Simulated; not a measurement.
# Charge state +1 of Cl_O in In2O3 (R-3c)

Wanted: the geometry of Cl_O at charge +1 in In2O3 (R-3c), and the states that it brings. We take a cell of 80 host atoms with 1 O taken out and 1 Cl put in.

Calculated with an electronic-structure code; plane-wave PAW DFT, r2SCAN; relaxation and single points of a defect supercell at fixed charge in a uniform background.

## 1. Starting point

The cell holds 80 atoms: 32 In, 47 O and 1 Cl. Cell: a = 11.607 Å, b = 11.607 Å, c = 11.607 Å, α = 56.7°, β = 56.7°, γ = 56.7°. It derives from In2O3 (space group R-3c). Nearest the centre at fractional (0.523, 0.375, 0.727): Cl55 at 0.00 Å, In74 at 2.13 Å, In53 at 2.13 Å, In12 at 2.26 Å, In11 at 2.26 Å, O6 at 2.83 Å, O37 at 2.83 Å, O38 at 2.95 Å. The cell carries charge +1.

Screening for the image-charge correction: ε∞ = (5.22, 5.22, 4.98), ε0 = (12.14, 12.14, 15.15), computed on the host (DFPT, PBEsol, on the r2SCAN cell), and a cell off the functional's own equilibrium shifts the ionic part.

The cell's shortest repeat is 11.0 Å.

## 2. Relaxing the atoms, r2SCAN

Random displacements of about 0.05 Å break the site symmetry at the start, so that the relaxation can reach a distorted minimum if there is one. Forces are taken at one point at (¼, ¼, ¼). The cell holds 1 electron fewer than the neutral one, with a uniform background that keeps it neutral on the whole.

The input, qp1.relax/input.yaml:

```yaml
crystal:
  lattice:
    - [5.50869548, 3.18044685, 9.70899349]
    - [-5.50869548, 3.18044685, 9.70899349]
    - [0.0, -6.36089361, 9.70899352]
  atoms:
    - { symbol: In, position: [0.32146711, 0.32146711, 0.32146711] }
    - { symbol: In, position: [0.42853289, 0.42853289, 0.42853289] }
    - { symbol: In, position: [0.17853289, 0.17853289, 0.17853289] }
    - { symbol: In, position: [0.07146711, 0.07146711, 0.07146711] }
    - { symbol: O, position: [0.02329444, 0.375, 0.22670556] }
    - { symbol: O, position: [0.375, 0.22670556, 0.02329444] }
    - { symbol: O, position: [0.22670556, 0.02329444, 0.375] }
    - { symbol: O, position: [0.47670556, 0.125, 0.27329444] }
    - { symbol: O, position: [0.27329444, 0.47670556, 0.125] }
    - { symbol: O, position: [0.125, 0.27329444, 0.47670556] }
    - { symbol: In, position: [0.32146711, 0.32146711, 0.82146711] }
    - { symbol: In, position: [0.42853289, 0.42853289, 0.92853289] }
    - { symbol: In, position: [0.17853289, 0.17853289, 0.67853289] }
    - { symbol: In, position: [0.07146711, 0.07146711, 0.57146711] }
    - { symbol: O, position: [0.02329444, 0.375, 0.72670556] }
    - { symbol: O, position: [0.375, 0.22670556, 0.52329444] }
    - { symbol: O, position: [0.22670556, 0.02329444, 0.875] }
    - { symbol: O, position: [0.47670556, 0.125, 0.77329444] }
    - { symbol: O, position: [0.27329444, 0.47670556, 0.625] }
    - { symbol: O, position: [0.125, 0.27329444, 0.97670556] }
    - { symbol: In, position: [0.32146711, 0.82146711, 0.32146711] }
    - { symbol: In, position: [0.42853289, 0.92853289, 0.42853289] }
    - { symbol: In, position: [0.17853289, 0.67853289, 0.17853289] }
    - { symbol: In, position: [0.07146711, 0.57146711, 0.07146711] }
    - { symbol: O, position: [0.02329444, 0.875, 0.22670556] }
    - { symbol: O, position: [0.375, 0.72670556, 0.02329444] }
    - { symbol: O, position: [0.22670556, 0.52329444, 0.375] }
    - { symbol: O, position: [0.47670556, 0.625, 0.27329444] }
    - { symbol: O, position: [0.27329444, 0.97670556, 0.125] }
    - { symbol: O, position: [0.125, 0.77329444, 0.47670556] }
    - { symbol: In, position: [0.32146711, 0.82146711, 0.82146711] }
    - { symbol: In, position: [0.42853289, 0.92853289, 0.92853289] }
    - { symbol: In, position: [0.17853289, 0.67853289, 0.67853289] }
    - { symbol: In, position: [0.07146711, 0.57146711, 0.57146711] }
    - { symbol: O, position: [0.02329444, 0.875, 0.72670556] }
    - { symbol: O, position: [0.375, 0.72670556, 0.52329444] }
    - { symbol: O, position: [0.22670556, 0.52329444, 0.875] }
    - { symbol: O, position: [0.47670556, 0.625, 0.77329444] }
    - { symbol: O, position: [0.27329444, 0.97670556, 0.625] }
    - { symbol: O, position: [0.125, 0.77329444, 0.97670556] }
    - { symbol: In, position: [0.82146711, 0.32146711, 0.32146711] }
    - { symbol: In, position: [0.92853289, 0.42853289, 0.42853289] }
    - { symbol: In, position: [0.67853289, 0.17853289, 0.17853289] }
    - { symbol: In, position: [0.57146711, 0.07146711, 0.07146711] }
    - { symbol: O, position: [0.52329444, 0.375, 0.22670556] }
    - { symbol: O, position: [0.875, 0.22670556, 0.02329444] }
    - { symbol: O, position: [0.72670556, 0.02329444, 0.375] }
    - { symbol: O, position: [0.97670556, 0.125, 0.27329444] }
    - { symbol: O, position: [0.77329444, 0.47670556, 0.125] }
    - { symbol: O, position: [0.625, 0.27329444, 0.47670556] }
    - { symbol: In, position: [0.82146711, 0.32146711, 0.82146711] }
    - { symbol: In, position: [0.92853289, 0.42853289, 0.92853289] }
    - { symbol: In, position: [0.67853289, 0.17853289, 0.67853289] }
    - { symbol: In, position: [0.57146711, 0.07146711, 0.57146711] }
    - { symbol: Cl, position: [0.52329444, 0.375, 0.72670556] }
    - { symbol: O, position: [0.875, 0.22670556, 0.52329444] }
    - { symbol: O, position: [0.72670556, 0.02329444, 0.875] }
    - { symbol: O, position: [0.97670556, 0.125, 0.77329444] }
    - { symbol: O, position: [0.77329444, 0.47670556, 0.625] }
    - { symbol: O, position: [0.625, 0.27329444, 0.97670556] }
    - { symbol: In, position: [0.82146711, 0.82146711, 0.32146711] }
    - { symbol: In, position: [0.92853289, 0.92853289, 0.42853289] }
    - { symbol: In, position: [0.67853289, 0.67853289, 0.17853289] }
    - { symbol: In, position: [0.57146711, 0.57146711, 0.07146711] }
    - { symbol: O, position: [0.52329444, 0.875, 0.22670556] }
    - { symbol: O, position: [0.875, 0.72670556, 0.02329444] }
    - { symbol: O, position: [0.72670556, 0.52329444, 0.375] }
    - { symbol: O, position: [0.97670556, 0.625, 0.27329444] }
    - { symbol: O, position: [0.77329444, 0.97670556, 0.125] }
    - { symbol: O, position: [0.625, 0.77329444, 0.47670556] }
    - { symbol: In, position: [0.82146711, 0.82146711, 0.82146711] }
    - { symbol: In, position: [0.92853289, 0.92853289, 0.92853289] }
    - { symbol: In, position: [0.67853289, 0.67853289, 0.67853289] }
    - { symbol: In, position: [0.57146711, 0.57146711, 0.57146711] }
    - { symbol: O, position: [0.52329444, 0.875, 0.72670556] }
    - { symbol: O, position: [0.875, 0.72670556, 0.52329444] }
    - { symbol: O, position: [0.72670556, 0.52329444, 0.875] }
    - { symbol: O, position: [0.97670556, 0.625, 0.77329444] }
    - { symbol: O, position: [0.77329444, 0.97670556, 0.625] }
    - { symbol: O, position: [0.625, 0.77329444, 0.97670556] }
  host:
    repeats: [2, 2, 2]
    atoms:
      - { symbol: In, position: [0.64293421, 0.64293421, 0.64293421] }
      - { symbol: In, position: [0.85706579, 0.85706579, 0.85706579] }
      # ... 8 more atoms of the perfect host
total_charge: 1
basis:
  ecutwfc: 500
  xc_grid: 2
hamiltonian:
  xc: r2scan
  pseudopotentials: { kind: paw, paw: { folder: soft_1 } }
kpoints:
  mp_grid: { grid: [1, 1, 1], shift: [0.25, 0.25, 0.25] }
scf:
  occupations: { method: fixed }
  max_iter: 80
output:
  forces: true
  charged_corrections:
    epsilon: [5.22, 5.22, 4.98]
    static_epsilon: [12.14, 12.14, 15.15]
    defect_position: [0.523294, 0.375, 0.726706]
relax:
  f_tol: 0.02
  max_steps: 80
  random_displacement: { amplitude: 0.05, seed: 2679 }
checkpoint:
  write: "../qp1.relax.run"
  compress: false
  write_wavefunctions: true
  write_every: 100000
```

Launch:

```sh
dft run input.yaml --threads 4 --pin off --max-ram 15073MiB --backend cpu --events-out ev --progress --plain --runs-dir out
```

Numbers of over 12 decimals in the logs are rounded to 6 here.

The program printed:

```text
[... repeated set-up lines and file paths are left out, and long positions are rounded to six places ...]
Engine: dft, aarch64-unknown-linux-gnu
Pseudopotentials: kind: paw
Pseudopotential: In, paw, valence charge 13, recommended cutoff 500 eV (meta_gga), soft_1/In.paw
Pseudopotential: O, paw, valence charge 6, recommended cutoff 500 eV (meta_gga), soft_1/O.paw
Pseudopotential: Cl, paw, valence charge 7, recommended cutoff 500 eV (meta_gga), soft_1/Cl.paw
Functional definition: r2SCAN
  parameter k0 = 0.174
  parameter k1 = 0.065
  parameter a1 = 4.9479
  exchange = r2scan_x(k0 = k0, k1 = k1, a1 = a1)
  correlation = r2scan_c
Crystal: 80 atoms, lattice volume = 1020.616 Å³
Basis set: ecut = 500 eV, 25859 PW (Γ), exchange–correlation on 180×180×180 points (8 copies of the dense FFT grid, shifted against one another)
Bands: 432, of which v1, the nominal top of the filled ones, is band 352 counted from 1 (351 counted from 0)
Symmetry: 1 space group operations
k-points: 1
Non-local potential: In, projectors of the file, l = 0: 2, l = 1: 2, l = 2: 2, l = 3: 1
Non-local potential: O, projectors of the file, l = 0: 2, l = 1: 2, l = 2: 1
Non-local potential: Cl, projectors of the file, l = 0: 2, l = 1: 2, l = 2: 1
PAW form: soft (Blöchl's): semilocal exchange-correlation on the pseudo side does not see the compensation charge
PAW frozen core: In, regenerated for the run's functional (the file was generated under x = pbe(κ = 0.804, μ = 0.219515), c = pbe(β = 0.066725))
PAW frozen core: O, regenerated for the run's functional (the file was generated under x = pbe(κ = 0.804, μ = 0.219515), c = pbe(β = 0.066725))
PAW frozen core: Cl, regenerated for the run's functional (the file was generated under x = pbe(κ = 0.804, μ = 0.219515), c = pbe(β = 0.066725))
PAW one-centre angular grid: In, 590 points (default); XC on 160 Gauss nodes
PAW one-centre angular grid: O, 302 points (default); XC on 160 Gauss nodes
PAW one-centre angular grid: Cl, 302 points (default); XC on 160 Gauss nodes
Initial density: superposition of atomic densities (chi_scale 0.1, normalization cell, long waves kept (reshape's long-wave potential 0.09 eV rms))
Initial wavefunctions: pseudopotential atomic-orbital guess
Functional: x = r2scan, c = r2scan; τ floored in thin density (d = 2e-4 eV/Å³)
SCF iter   1: F=—  HF=-207421.359067 eV  |F-HF|=—  |Δ(HF+E_count)|=         —  Δρ=7.65e-2  dr2=4.68e1  dr2_τ=3.92e0  ethr=3.10e-3  ⟨swp⟩=4.0  Hψ=1266  notcnv=0  defer=78
preconditioner: auto → Resta (q_TF=auto, 2.565 Å⁻¹)  ε∞=4.0  [insulator: Δε(μ)=2.314 eV  Ē_g=17.846 eV  n_scr=294 (ndim 8)  ℏωp=30.8 eV  f_vac=0.000  ε∞_Penn≈4.0]
SCF iter   2: F=—  HF=-207414.453226 eV  |F-HF|=—  |Δ(HF+E_count)|=    6.91e0  Δρ=3.92e-2  dr2=1.09e1  dr2_τ=5.51e-1  ethr=3.10e-3  ⟨swp⟩=2.0  Hψ=776  notcnv=0  defer=78
SCF iter   3: F=—  HF=-207413.632645 eV  |F-HF|=—  |Δ(HF+E_count)|=   8.21e-1  Δρ=8.58e-3  dr2=9.47e-1  dr2_τ=8.94e-2  ethr=1.55e-3  ⟨swp⟩=3.0  Hψ=826  notcnv=0  defer=78
SCF iter   4: F=—  HF=-207413.553045 eV  |F-HF|=—  |Δ(HF+E_count)|=   7.96e-2  Δρ=3.70e-3  dr2=9.44e-2  dr2_τ=1.29e-2  ethr=1.35e-4  ⟨swp⟩=2.0  Hψ=820  notcnv=0  defer=78
SCF iter   5: F=—  HF=-207413.563733 eV  |F-HF|=—  |Δ(HF+E_count)|=   1.07e-2  Δρ=9.94e-4  dr2=9.30e-3  dr2_τ=4.91e-4  ethr=1.34e-5  ⟨swp⟩=2.0  Hψ=710  notcnv=0  defer=78
SCF iter   6: F=—  HF=-207413.568019 eV  |F-HF|=—  |Δ(HF+E_count)|=   4.29e-3  Δρ=7.43e-4  dr2=4.60e-3  dr2_τ=5.02e-4  ethr=1.32e-6  ⟨swp⟩=2.0  Hψ=786  notcnv=0  defer=78
SCF iter   7: F=—  HF=-207413.567085 eV  |F-HF|=—  |Δ(HF+E_count)|=   9.34e-4  Δρ=1.14e-4  dr2=1.23e-4  dr2_τ=1.09e-5  ethr=6.54e-7  ⟨swp⟩=2.0  Hψ=707  notcnv=0  defer=78
SCF iter   8: F=—  HF=-207413.567141 eV  |F-HF|=—  |Δ(HF+E_count)|=   5.62e-5  Δρ=5.04e-5  dr2=2.29e-5  dr2_τ=2.06e-6  ethr=1.75e-8  ⟨swp⟩=2.0  Hψ=708  notcnv=0  defer=78
SCF iter   9: F=-207413.567138 eV  HF=-207413.567139 eV  |F-HF|=1.43e-6  |Δ(HF+E_count)|=   1.98e-6  Δρ=1.94e-5  dr2=3.55e-6  dr2_τ=3.40e-7  ethr=1.42e-9  ⟨swp⟩=4.0  Hψ=1282  notcnv=0
SCF 1 converged in 9 iterations: F = -207413.567138 eV  dr2 = 3.55e-6
  greatest PAW one-centre occupation: 0.990 electrons in one spin orbital (limit 2), on the In atom at site 21 (counted from 0), in its partial waves of l = 2
relax step   1: F+E_penalty+E_count = -207413.56713806 eV  Δ(F+E_penalty+E_count) = +0.000e0 eV  max|allowed force component| = 8.328e0 eV/Å  Δτ_max = 0.0000 Å  (9 SCF iters, dr2 threshold 1.00e-5 eV, accepted)
[... the SCF cycles and remarks between the steps are left out from here to the last step ...]
relax step   2: F+E_penalty+E_count = -207417.49369657 eV  Δ(F+E_penalty+E_count) = -3.927e0 eV  max|allowed force component| = 2.219e0 eV/Å  Δτ_max = 0.1949 Å  (7 SCF iters, dr2 threshold 1.00e-4 eV, accepted)
relax step   3: F+E_penalty+E_count = -207418.65608498 eV  Δ(F+E_penalty+E_count) = -1.162e0 eV  max|allowed force component| = 4.739e-1 eV/Å  Δτ_max = 0.2000 Å  (6 SCF iters, dr2 threshold 1.00e-4 eV, accepted)
relax step   4: F+E_penalty+E_count = -207418.77354892 eV  Δ(F+E_penalty+E_count) = -1.175e-1 eV  max|allowed force component| = 3.100e-2 eV/Å  Δτ_max = 0.1084 Å  (6 SCF iters, dr2 threshold 1.40e-5 eV, accepted)
SCF iter   1: F=—  HF=-207418.771598 eV  |F-HF|=—  |Δ(HF+E_count)|=         —  Δρ=5.09e-4  dr2=1.67e-3  dr2_τ=1.39e-2  ethr=2.37e-6  ⟨swp⟩=5.0  Hψ=972  notcnv=0  defer=78
SCF iter   2: F=—  HF=-207418.773092 eV  |F-HF|=—  |Δ(HF+E_count)|=   1.49e-3  Δρ=2.08e-4  dr2=2.52e-4  dr2_τ=2.51e-5  ethr=2.37e-7  ⟨swp⟩=2.0  Hψ=824  notcnv=0  defer=78
SCF iter   3: F=—  HF=-207418.773113 eV  |F-HF|=—  |Δ(HF+E_count)|=   2.06e-5  Δρ=7.17e-5  dr2=4.37e-5  dr2_τ=5.13e-6  ethr=3.58e-8  ⟨swp⟩=2.0  Hψ=660  notcnv=0  defer=75
SCF iter   4: F=—  HF=-207418.774666 eV  |F-HF|=—  |Δ(HF+E_count)|=   1.55e-3  Δρ=3.79e-5  dr2=1.22e-5  dr2_τ=1.53e-6  ethr=6.21e-9  ⟨swp⟩=2.0  Hψ=701  notcnv=0  defer=75
SCF iter   5: F=—  HF=-207418.774667 eV  |F-HF|=—  |Δ(HF+E_count)|=   1.94e-7  Δρ=7.75e-6  dr2=7.05e-7  dr2_τ=5.20e-8  ethr=1.74e-9  ⟨swp⟩=2.0  Hψ=698  notcnv=0  defer=75
SCF iter   6: F=—  HF=-207418.774667 eV  |F-HF|=—  |Δ(HF+E_count)|=   1.56e-7  Δρ=4.18e-6  dr2=1.34e-7  dr2_τ=1.74e-8  ethr=1.00e-10  ⟨swp⟩=2.0  Hψ=708  notcnv=0  defer=75
SCF iter   7: F=-207418.774667 eV  HF=-207418.774667 eV  |F-HF|=1.10e-8  |Δ(HF+E_count)|=   2.35e-8  Δρ=1.84e-6  dr2=2.83e-8  dr2_τ=3.22e-9  ethr=1.42e-11  ⟨swp⟩=4.0  Hψ=1274  notcnv=0
SCF 5 converged in 7 iterations: F = -207418.774667 eV  dr2 = 2.83e-8
relax step   5: F+E_penalty+E_count = -207418.77466674 eV  Δ(F+E_penalty+E_count) = -1.118e-3 eV  max|allowed force component| = 1.145e-2 eV/Å  Δτ_max = 0.0072 Å  (7 SCF iters, accepted)
NSCF: frozen V_eff on 1 k-points
the band table was solved once a step of the walk had ended and its energy, with any forces and stress, was formed, with the checks that follow a solve (1686 applications of the Hamiltonian). They found nothing against the state; [...]
iter 1 solved again at ethr=4.03e-12 eV; its pass at ethr=3.10e-3 eV (dr2=2.84e-8 eV) is discarded
SCF iter   1: F=—  HF=-207418.774667 eV  |F-HF|=—  |Δ(HF+E_count)|=         —  Δρ=1.84e-6  dr2=2.83e-8  dr2_τ=3.22e-9  ethr=4.03e-12  ⟨swp⟩=2.0  Hψ=1551  notcnv=0
SCF iter   2: F=-207418.774667 eV  HF=-207418.774667 eV  |F-HF|=1.05e-9  |Δ(HF+E_count)|=  2.04e-10  Δρ=7.18e-7  dr2=4.47e-9  dr2_τ=6.55e-10  ethr=4.02e-12  ⟨swp⟩=3.0  Hψ=932  notcnv=0
SCF 6 converged in 2 iterations: F = -207418.774667 eV  dr2 = 4.47e-9
NSCF: frozen V_eff on 1 k-points
the band table was solved once a step of the walk had ended and its energy, with any forces and stress, was formed, with the checks that follow a solve (1199 applications of the Hamiltonian). They found nothing against the state; [...]
SCF converged after 2 iterations
Free energy (F): -207418.774667 eV
Harris-Foulkes:  -207418.774667 eV  (|F-HF|=1.05e-9)
Internal energy: -207418.774667 eV  (E = F + TS)
E sigma→0 (E₀):  -207418.774667 eV
Fermi energy:    8.606513 eV
--- Per-component energies (eV) ---
  E_band       = -138.279824
  E_kinetic    = 15191.842117
  E_local      = -45025.959668  (includes V_loc(G=0)·N_el)
  E_nonlocal   = 13039.760671
  E_hartree    = 17777.770509
  E_xc         = -7590.645593
  E_vxc        = -7865.255948  (∫ρ·V_xc dr)
  E_paw        = -144121.814815  (= ΣΔE_a)
  E_vpaw       = -11538.897119  (= ΣTr[D̂ρ^β])
  E_aug_tail   = 0.009260  (compensation charges beyond the density's cutoff)
  E_vtau       = 504.680303  (kinetic-family band-sum trace: ∫τ·v_τ [+ j·A + Jᵃ·Aᵃ] dr)
  E_ewald      = -56718.997095
  E_core_change = 29.259947  (= ΣΔE_core)
  E_smearing   = -0.000000  (= −TS)
  E_closure    = 0.000000  (closes the sum)
  E_deformation_potential = 17.800449  (in the stress; not in F)
  Σ components = -207418.774667   (vs F -207418.774667, Δ=0.00e0)
--- Forces (eV/Å), atoms counted from 1 ---
  atom   1  In    -0.00335787    -0.00010084     0.00153781
  atom   2  In     0.00111561     0.00193694    -0.00726286
  [... 3 atoms left out ...]
  atom   6  O      0.00259431     0.00349936    -0.00409741
  [... 4 atoms left out ...]
  atom  11  In    -0.00467824    -0.00343532    -0.00829607
  atom  12  In    -0.00111918    -0.00398399     0.01145035
  [... 5 atoms left out ...]
  atom  18  O      0.00093794    -0.00198738     0.00870970
  [... 18 atoms left out ...]
  atom  37  O      0.00451330     0.00360418    -0.00022410
  atom  38  O     -0.00180211     0.00236365    -0.00674169
  [... 14 atoms left out ...]
  atom  53  In    -0.00416523     0.00438781    -0.00276597
  [... 1 atom left out ...]
  atom  55  Cl    -0.00288936    -0.00506253    -0.00279364
  [... 3 atoms left out ...]
  atom  59  O     -0.00022639     0.00004943    -0.00247373
  [... 14 atoms left out ...]
  atom  74  In     0.00476544    -0.00059711     0.00478363
  [... 6 atoms left out ...]
  max |Σ_I F_I| component: 8.52e-5 eV/Å
--- Charged-cell corrections in eV (Makov–Payne, q = +1.000 e, ε = [12.140, 12.140, 15.150]) ---
  F (periodic)     = -207418.774667  (uncorrected; the corrections below are reported, never added to it)
  E_corr1          = +0.158000  (monopole, q²α_M/2ε̄L, of the cell on which ε is isotropic)
  F Makov-Payne    = -207418.616667  (F + E_corr1; no measured alignment; for a localised charge, not one spread in a band: unchecked)
  no potential alignment in this run, which stands beside a crystal: run the host's input off dft write-host-input, and read the two finished runs by dft place-levels (neither reads a slab, a wire or a sheet, whose cell leaves a vacuum)
--- Band table (eV) ---
  k-point 0: bands = ["-9.8785", "-9.6312", "-9.5878", "-9.5544", [... 424 left out ...] "19.6764", "19.8717", "19.9168", "19.9406"]
--- Relaxed structure (5 steps of the walk, 5 accepted, 0 SCFs on fresh bases) ---
  F+E_penalty+E_count = -207418.77466674 eV   max|allowed force component| = 1.145e-2 eV/Å
  atoms:
    - { symbol: In, position: [0.318627, 0.322752, 0.327545] }
    - { symbol: In, position: [0.431093, 0.425114, 0.431990] }
    [... 3 atoms left out ...]
    - { symbol: O, position: [0.372688, 0.230004, 0.020853] }
    [... 4 atoms left out ...]
    - { symbol: In, position: [0.307746, 0.311676, 0.831468] }
    - { symbol: In, position: [0.418982, 0.437543, 0.942839] }
    [... 5 atoms left out ...]
    - { symbol: O, position: [0.477812, 0.122659, 0.772712] }
    [... 18 atoms left out ...]
    - { symbol: O, position: [0.229653, 0.519283, 0.877807] }
    - { symbol: O, position: [0.477751, 0.626542, 0.772712] }
    [... 14 atoms left out ...]
    - { symbol: In, position: [0.701957, 0.142139, 0.670136] }
    [... 1 atom left out ...]
    - { symbol: Cl, position: [0.541284, 0.374572, 0.709344] }
    [... 3 atoms left out ...]
    - { symbol: O, position: [0.774950, 0.486193, 0.619829] }
    [... 14 atoms left out ...]
    - { symbol: In, position: [0.580360, 0.607054, 0.548549] }
    [... 6 atoms left out ...]
```

Wall time 3.6 min (4 threads of Arm Neoverse V2, shared host); peak memory 3.7 GiB.

The steps of the relaxation:

```tsv
step	energy less that of the first step (eV)	largest force component (eV/Å)
1	0.0000	8.3279
2	-3.9266	2.2186
3	-5.0889	0.4739
4	-5.2064	0.0310
5	-5.2075	0.0115
```

The atoms that moved most (Å, from the sites as typed, ahead of the random displacement, the mean shift of all atoms taken out):

```tsv
atom	dx	dy	dz	length
In53	0.329	0.019	-0.209	0.390
In74	-0.148	0.294	0.208	0.390
O79	0.141	-0.097	-0.152	0.229
O70	-0.155	0.074	0.152	0.229
Cl55	0.101	0.173	0.001	0.200
In12	-0.103	-0.086	0.133	0.189
In11	-0.022	-0.132	-0.132	0.188
In71	0.105	-0.068	-0.020	0.127
```

The largest force component ends at 0.0115 eV/Å, within the tolerance of 0.02 eV/Å. The energy fell by 5.21 eV, counted from the randomly displaced start.

Neighbours of Cl55 at the end:

```tsv
atom	distance (Å)
In74	2.419
In53	2.419
In12	2.589
In11	2.589
O6	2.980
O37	2.981
O38	3.006
O18	3.007
O59	3.066
```

(Part 1 of 2 ends here.)

[Logs are printed without paths, hosts, clocks, repeated set-up lines and the standing remarks that a program may print on its own settings, such as how far it seeks lower states.]

[Hosts, paths, dates, database ids (printed as entryN), source tags and the programs' standing remarks are cut or masked in the printed files.]

[A defect's name tells the site on which it was built; relaxed atoms can leave that site.]

[For some hosts the program warned that the k-mesh of the response run may be too coarse for force constants and the static dielectric constant; such warnings are not shown here.]
